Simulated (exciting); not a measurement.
# Core excitons at the S L₂,₃ edge of SnS, part 2 of 3

Aim: the S L₂,₃ absorption edge of SnS with the electron–hole interaction treated explicitly, and what each term of the kernel does.

exciting sodium; X-ray absorption, core-level Bethe-Salpeter equation, exchange and statically screened direct term, Tamm-Dancoff, all-electron LAPW+lo LDA.

So far. Step 3 (A richer basis for the empty states): Against the first ground state the total energy moves by -4 meV an atom and the gap by 0.01 eV.

## (4) Screening, kernels and BSE for S atom 2

The absorber has 6 Sn at 2.90 Å (octahedral, site symmetry m-3m).

input.xml reads:

```
<input>
  <title>SnS</title>
  <structure speciespath="." autormt="false" epslat="1.0e-5">
    <crystal>
      <basevect>0.0000000000 5.4802057604 5.4802057604</basevect>
      <basevect>5.4802057604 0.0000000000 5.4802057604</basevect>
      <basevect>5.4802057604 5.4802057604 0.0000000000</basevect>
    </crystal>
    <species speciesfile="Sn.xml" rmt="2.300">
      <atom coord="0.5000000000 0.5000000000 0.5000000000"/>
    </species>
    <species speciesfile="S.xml" rmt="2.300">
      <atom coord="0.0000000000 0.0000000000 0.0000000000"/>
    </species>
  </structure>
  <groundstate do="skip" xctype="LDA_PW" ngridk="4 4 4" rgkmax="7" gmaxvr="14" nempty="8" swidth="0.001" maxscl="100" epsengy="1e-5"/>
  <xs xstype="BSE" ngridk="4 4 4" ngridq="4 4 4" vkloff="0.097 0.273 0.493" rgkmax="7" nempty="23" gqmax="3" lmaxapwwf="5" lmaxemat="3" broad="0.01654" tevout="true">
    <energywindow intv="5.100 6.763" points="452"/>
    <screening screentype="full" nempty="41"/>
    <BSE xas="true" xasspecies="2" xasatom="1" xasedge="L23" bsetype="singlet" nstlxas="1 19"/>
    <qpointset>
      <qpoint>0 0 0</qpoint>
    </qpointset>
    <plan>
      <doonly task="xsgeneigvec"/>
      <doonly task="writepmatxs"/>
      <doonly task="scrgeneigvec"/>
      <doonly task="scrwritepmat"/>
      <doonly task="screen"/>
      <doonly task="scrcoulint"/>
    </plan>
  </xs>
</input>
```

input.xml for the exchange start (cutoff and plan only) reads:

```
  gqmax="2.5"
  <plan>
    <doonly task="exccoulint"/>
  </plan>
```

input.xml for the last start (plan only) reads:

```
  <plan>
    <doonly task="bse"/>
  </plan>
```

Command:

```console
> OMP_NUM_THREADS=1 mpirun -n 4 exciting
> OMP_NUM_THREADS=1 mpirun -n 4 exciting
> OMP_NUM_THREADS=4 exciting
```

Numbers of over 12 decimals in the logs are rounded to 6 here.

The program printed:

```text
| EXCITING SODIUM started for task xsgeneigvec ( 301)                          =
One-shot GS runs for BSE calculations
One-shot GS runs for k+qmt/2 grids
Info(xsgeneigvec): Generating eigenvectors for Q-point      1
Info(xsgeneigvec): Generation of eigenvectors finished
| EXCITING SODIUM started for task writepmatxs ( 320)                          =
Info(writepmatxs): Momentum matrix elements finished
| EXCITING SODIUM started for task scrgeneigvec ( 401)                         =
One-shot GS runs for BSE calculations
One-shot GS runs for k+qmt/2 grids
Info(xsgeneigvec): Generating eigenvectors for Q-point      1
Using screening GS parameters.
Info(xsgeneigvec): Generation of eigenvectors finished
| EXCITING SODIUM started for task scrwritepmat ( 420)                         =
Info(writepmatxs): Momentum matrix elements finished
Info(scrwritepmat): Momentum matrix elements for screening finished
| EXCITING SODIUM started for task screen ( 430)                               =
Info(screenlauncher): Calculating screening for unshifted q-grid.
Info(screenlauncher): Number of q points:       8
Info(screenlauncher): lowest (partially)  unoccupied state:     14
Info(screenlauncher): highest (partially) occupied state  :     13
Info(screenlauncher): number of occupied states considered:   13
Info(screenlauncher): number of unoccupied states considered:   42
Info(screenlauncher): Starting loop over q-points
Info(screenlauncher): Screening for unshifted q-grid finished
Info(screenlauncher): Screening finished
| EXCITING SODIUM started for task scrcoulint ( 440)                           =
Info(scrcoulintlauncher): Setting up screened Coulomb interaction matrix W.
Info(scrcoulintlauncher): Using momentum transfer vectors from list :   1 to  1
Info(scrcoulintlauncher): Calculating screened Coulomb interaction matrix W
Info(scrcoulintlauncher): Momentum transfer list index: iqmt=  1
Info(scrcoulintlauncher): Momentum transfer: vqmtl=   0.000   0.000   0.000
Info(scrcoulintlauncher): Calculating RR block of W
Info(scrcoulint): Inspecting occupations...
Info(setranges_modxs): Number of non-reduced k-points:       64
Info(setranges_modxs): Number of states considered:       37
Info(setranges_modxs): Number of (partially) occupied states:       10
Info(setranges_modxs): Highest (partially) occupied states:       13
Info(setranges_modxs): Number of (partially) unoccupied states:       24
Info(setranges_modxs): Lowest (partially) unoccupied states:       14
Info(scrcoulint): Selecting transitions...
Info(select_transitions): Inspecting transitions in the  band interval:
  lowest occupied state:   5
  highest occupied state:  10
  lowest unoccupied state:  14
  highest unoccupied state:  32
  Opening gap with a scissor of:      0.000/H      0.000/eV
Info(select_transitions): Number of participating transitions:    7296
Info(scrcoulint): Size of file SCCLI will be about     0.402803 GB
Info(scrcoulint): Using q-grid
Info(scrcoulint): Number of reduced q-points:      8
Info(scrcoulint): Number of non-reduced q-points:     64
Info(scrcoulint): Calculating W(G1,G2,qr) fourier coefficients
Info(scrcoulint): Calculating W matrix elements
Info(scrcoulintlauncher): Screened coulomb interaction finished for iqmt=   1
| EXCITING SODIUM started for task exccoulint ( 441)                           =
Info(exccoulintlauncher): Setting up exchange interaction matrix V.
Info(exccoulintlauncher): Using momentum transfer vectors from list :   1 to  1
Info(exccoulintlauncher):Calculating exchange interaction matrix V
Info(exccoulintlauncher): Momentum transfer list index: iqmt=  1
Info(exccoulintlauncher): Momentum transfer: vqmtl=   0.000   0.000   0.000
Info(exccoulintlauncher): Calculating RR block of V
Info(exccoulint): Inspecting occupations...
Info(setranges_modxs): Number of non-reduced k-points:       64
Info(setranges_modxs): Number of states considered:       37
Info(setranges_modxs): Number of (partially) occupied states:       10
Info(setranges_modxs): Highest (partially) occupied states:       13
Info(setranges_modxs): Number of (partially) unoccupied states:       24
Info(setranges_modxs): Lowest (partially) unoccupied states:       14
Info(exccoulint): Selecting transitions...
Info(select_transitions): Inspecting transitions in the  band interval:
  lowest occupied state:   5
  highest occupied state:  10
  lowest unoccupied state:  14
  highest unoccupied state:  32
  Opening gap with a scissor of:      0.000/H      0.000/eV
Info(select_transitions): Number of participating transitions:    7296
Info(exccoulint): Size of file EXCLI will be about     0.402803 GB
Info(exccoulint): Generating plane wave matrix elements for momentum transfer iqmt=   1
  Timing (in seconds)	   :     450.934
Info(exccoulint): Generating V matrix elements
Info(exccoulint): Zeroing Coulomb potential at G+qmt index:  1
Info(exccoulintlauncher): Exchange interaction finished for iqmt=   1
| EXCITING SODIUM started for task bse ( 445)                                  =
Info(bselauncher): Init time:    0.633901
Info(bselauncher): Setting up and diagonalizing BSE Hamiltonian.
Info(bselauncher): Using momentum transfer vectors from list :   1 to  1
Info(bselauncher): Distributing qmt-points over   1 processes.
Info(bselauncher): BSE type: singlet
Info(bselauncher): Momentum transfer list index: iqmt=  1
Info(bselauncher): Momentum transfer: vqmtl=   0.000   0.000   0.000
Info(bse): Inspecting occupations...
Info(setranges_modxs): Number of non-reduced k-points:       64
Info(setranges_modxs): Number of states considered:       37
Info(setranges_modxs): Number of (partially) occupied states:       10
Info(setranges_modxs): Highest (partially) occupied states:       13
Info(setranges_modxs): Number of (partially) unoccupied states:       24
Info(setranges_modxs): Lowest (partially) unoccupied states:       14
Info(select_transitions): Inspecting transitions in the  band interval:
  lowest occupied state:   5
  highest occupied state:  10
  lowest unoccupied state:  14
  highest unoccupied state:  32
  Opening gap with a scissor of:      0.000/H      0.000/eV
Info(select_transitions): Number of participating transitions:    7296
Info(bse): Selecting transitions...
Info(bse):bsegap (eV):   150.699844
Info(bse): Assembling BSE matrix
  RR/RA blocks of global BSE-Hamiltonian:
  Size of the Hamiltonian:    7296
  Number of k-points:      64
  Distributing matrix to   1 processes
  Local matrix shape   7296 x  7296
Info(bse): max local RAM needed for BSE matrices ~     0.793213 GB
Info(setup_bse_block): Setting up RR part of hamiltonian
Info(setup_bse_block): Singlet spin state
Info(bse): Diagonalizing RR Hamiltonian (TDA)
Info(bse): Invoking Lapack routine ZHEEVR
      7296 eigen solutions found in the interval:
         i1=       1 i2=    7296
Info(bse): Writing excition energies and oscillator strengths to text file.
Info(makespectrum_dist): Making spectrum using formula for coupling with time reversed AR basis.
Info(makespectrum_dist): Using formalism for vanishing momentum transfer.
Info(writederived): Writing quantities derived from the macroscopic dielectric function.
Info(bselauncher): Spectrum finished for iqmt=  1
Info(bselauncher): All done for BSE type singlet
```

It took 14 min on 4 MPI ranks of Arm Neoverse V1, shared host.

Wall time by task: xsgeneigvec 3.6 s, writepmatxs 4.7 s, scrgeneigvec 2.4 s, scrwritepmat 1.8 s, screen 35 s, scrcoulint 2.5 min, exccoulint 7.6 min, bse 3.2 min.

The S L₂,₃ spectrum of S atom 2 (energy from the Kohn–Sham onset, core level to the lowest empty state found on the meshes used, 150.70 eV; the shifted mesh sets it, since it comes nearer the band minimum than the ground-state mesh; Im ε scaled to the maximum of the singlet run; cut below the end of the band set):

| E (eV) | Im ε |
| --- | --- |
| -2.0 | 0.02 |
| -1.5 | 0.03 |
| -1.0 | 0.04 |
| -0.5 | 0.08 |
| 0.0 | 0.14 |
| 0.5 | 0.16 |
| 1.0 | 0.18 |
| 1.5 | 0.19 |
| 2.0 | 0.19 |
| 2.5 | 0.20 |
| 3.0 | 0.21 |
| 3.5 | 0.18 |
| 4.0 | 0.17 |
| 4.5 | 0.17 |
| 5.0 | 0.17 |
| 5.5 | 0.20 |
| 6.0 | 0.24 |
| 6.5 | 0.28 |
| 7.0 | 0.32 |
| 7.5 | 0.39 |
| 8.0 | 0.50 |
| 8.5 | 0.61 |
| 9.0 | 0.73 |
| 9.5 | 0.85 |
| 10.0 | 0.94 |
| 10.5 | 1.00 |
| 11.0 | 0.96 |
| 11.5 | 0.87 |
| 12.0 | 0.79 |
| 12.5 | 0.75 |
| 13.0 | 0.78 |
| 13.5 | 0.84 |
| 14.0 | 0.92 |
| 14.5 | 0.89 |
| 15.0 | 0.86 |
| 15.5 | 0.85 |
| 16.0 | 0.82 |
| 16.5 | 0.81 |
| 17.0 | 0.80 |
| 17.5 | 0.78 |
| 18.0 | 0.78 |
| 18.5 | 0.70 |

Maxima (height): 2.9 eV (0.21), 10.5 eV (1.00) and 14.1 eV (0.93).

The Hamiltonian has 7296 rows. The lowest groups of eigenvalues and the brightest ones, on the scale above. Core spinors bring spin-forbidden partners, so dark means forbidden by spin or by symmetry, and the shifted mesh splits states that symmetry would keep together:

| energy (eV) | states within 10 meV | relative strength |
| --- | --- | --- |
| -0.175 | 4 | 0.94 |
| -0.060 | 4 | 0.019 |
| -0.038 | 4 | 0.061 |
| 0.013 | 4 | 0.089 |
| 0.091 | 4 | 0.19 |
| 0.226 | 4 | 0.33 |
| 8.613 | 6 | 0.91 |
| 9.554 | 6 | 0.92 |
| 10.422 | 14 | 1.00 |
| 10.816 | 6 | 0.79 |
| 13.030 | 10 | 0.84 |
| 13.964 | 8 | 0.83 |

## (5) Independent particles

Changes to input.xml since step 4:

```diff
@@ -19,3 +19,3 @@
     <screening screentype="full" nempty="41"/>
-    <BSE xas="true" xasspecies="2" xasatom="1" xasedge="L23" bsetype="singlet" nstlxas="1 19"/>
+    <BSE xas="true" xasspecies="2" xasatom="1" xasedge="L23" bsetype="IP" nstlxas="1 19"/>
     <qpointset>
@@ -24,8 +24,3 @@
     <plan>
-      <doonly task="xsgeneigvec"/>
-      <doonly task="writepmatxs"/>
-      <doonly task="scrgeneigvec"/>
-      <doonly task="scrwritepmat"/>
-      <doonly task="screen"/>
-      <doonly task="scrcoulint"/>
+      <doonly task="bse"/>
     </plan>
```

Command:

```console
> OMP_NUM_THREADS=4 exciting
```

The program printed:

```text
| EXCITING SODIUM started for task bse ( 445)                                  =
Info(bselauncher): Init time:    0.636885
Info(bselauncher): Setting up and diagonalizing BSE Hamiltonian.
Info(bselauncher): Using momentum transfer vectors from list :   1 to  1
Info(bselauncher): Distributing qmt-points over   1 processes.
Info(bselauncher): BSE type: IP
Info(bselauncher): Momentum transfer list index: iqmt=  1
Info(bselauncher): Momentum transfer: vqmtl=   0.000   0.000   0.000
Info(bse): Inspecting occupations...
Info(setranges_modxs): Number of non-reduced k-points:       64
[...]
highest unoccupied state:  32
  Opening gap with a scissor of:      0.000/H      0.000/eV
Info(select_transitions): Number of participating transitions:    7296
Info(bse): Selecting transitions...
Info(bse):bsegap (eV):   150.699844
Info(bse): IP requested, nothing much to do
Info(bse): Writing excition energies and oscillator strengths to text file.
Info(makespectrum_dist): Making spectrum using formula for coupling with time reversed AR basis.
Info(makespectrum_dist): Using formalism for vanishing momentum transfer.
Info(writederived): Writing quantities derived from the macroscopic dielectric function.
Info(bselauncher): Spectrum finished for iqmt=  1
Info(bselauncher): All done for BSE type IP
```

The job ended after 1.5 s (4 threads).

Maxima (height): 11.1 eV (0.81), 14.5 eV (0.88), 15.6 eV (0.89), 16.9 eV (0.88) and 18.1 eV (0.88); 1 lower ones aren't listed. The spectrum differs from the singlet run by 21 % r.m.s. The highest maximum lies at 15.6 eV (0.89), against 10.5 eV (1.00).

## (6) Exchange alone

Changes to input.xml since step 5:

```diff
@@ -19,3 +19,3 @@
     <screening screentype="full" nempty="41"/>
-    <BSE xas="true" xasspecies="2" xasatom="1" xasedge="L23" bsetype="IP" nstlxas="1 19"/>
+    <BSE xas="true" xasspecies="2" xasatom="1" xasedge="L23" bsetype="RPA" nstlxas="1 19"/>
     <qpointset>
```

Command:

```console
> OMP_NUM_THREADS=4 exciting
```

The program printed:

```text
| EXCITING SODIUM started for task bse ( 445)                                  =
Info(bselauncher): Init time:    0.636925
Info(bselauncher): Setting up and diagonalizing BSE Hamiltonian.
Info(bselauncher): Using momentum transfer vectors from list :   1 to  1
Info(bselauncher): Distributing qmt-points over   1 processes.
Info(bselauncher): BSE type: RPA
Info(bselauncher): Momentum transfer list index: iqmt=  1
Info(bselauncher): Momentum transfer: vqmtl=   0.000   0.000   0.000
Info(bse): Inspecting occupations...
Info(setranges_modxs): Number of non-reduced k-points:       64
[...]
Info(setup_bse_block): Setting up RR part of hamiltonian
Info(setup_bse_block): Using RPA approximation
Info(bse): Diagonalizing RR Hamiltonian (TDA)
Info(bse): Invoking Lapack routine ZHEEVR
      7296 eigen solutions found in the interval:
         i1=       1 i2=    7296
Info(bse): Writing excition energies and oscillator strengths to text file.
Info(makespectrum_dist): Making spectrum using formula for coupling with time reversed AR basis.
Info(makespectrum_dist): Using formalism for vanishing momentum transfer.
Info(writederived): Writing quantities derived from the macroscopic dielectric function.
Info(bselauncher): Spectrum finished for iqmt=  1
Info(bselauncher): All done for BSE type RPA
```

Wall time 3.6 min (4 threads).

Maxima (height): 3.1 eV (0.16), 11.2 eV (0.76), 15.7 eV (0.87), 17.0 eV (0.88) and 18.2 eV (0.89). The spectrum differs from the independent-particle run by 5 % r.m.s. The highest maximum lies at 18.2 eV (0.89), against 15.6 eV (0.89).

[end of part 2 of 3]

[Banner, clock and machine lines of the logs are left out without a mark of their own.]

[Logs are printed without paths, hosts, clocks, repeated set-up lines and the standing remarks that a program may print on its own settings, such as how far it seeks lower states.]

[Hosts, paths, dates, database ids (printed as entryN), source tags and the programs' standing remarks are cut or masked in the printed files.]
